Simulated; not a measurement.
Rows from a G0W0 calculation on CsGeCl3 (R3m) (G0W0 on PBE, plane waves, PAW; 4×4×4 mesh, 342 empty bands, screening to 95 eV), in eV. Spin-orbit coupling is left out.

```
row                         k  band  start       Σx  Σc at the solution      Vxc
  A  (-0.500, -0.500, -0.500)    c1  5.899   -7.837              -3.401  -11.875
  B  (-0.500, -0.500, -0.500)    v2  1.548  -21.091               3.175  -16.739
  C  (-0.500, -0.500, -0.500)    v1  3.794  -18.335               1.045  -16.593
```

Question: Give the quasiparticle energies and the shift of each level.

The quasiparticle equation reads E = start + Σx + Σc(E) − Vxc.

```
row  E (eV)  shift (eV)
  A   6.535      +0.637
  B   0.371      −1.177
  C   3.097      −0.697
```

The gap over the computed points goes from 2.10 eV to 3.44 eV.

Limits: not at the basis limit; no spin-orbit coupling.

Measured cost: 12 s on 1 × NVIDIA H100 80GB HBM3 (shared by up to 3 runs) with 3 threads of AMD EPYC 7R13 (Zen 3), shared host (G0W0, PBE, CsGeCl3, 5 atoms, k-mesh 4×4×4, cutoff 420 eV, 342 empty bands, screening cutoff 95 eV, contour deformation).

[Paths, hosts, dates, memory and timing lines, banners, echoed tables and standing remarks are left out of the program output.]

[Logs are printed without paths, hosts, clocks, repeated set-up lines and the standing remarks that a program may print on its own settings, such as how far it seeks lower states.]

[Runs of the session that timed out or met a known fault of the program may be left out.]

[Cells called generated may have been cut or substituted from an entry of the Crystallography Open Database or the Materials Project.]

[Hosts, paths, dates, database ids (printed as entryN), source tags and the programs' standing remarks are cut or masked in the printed files.]
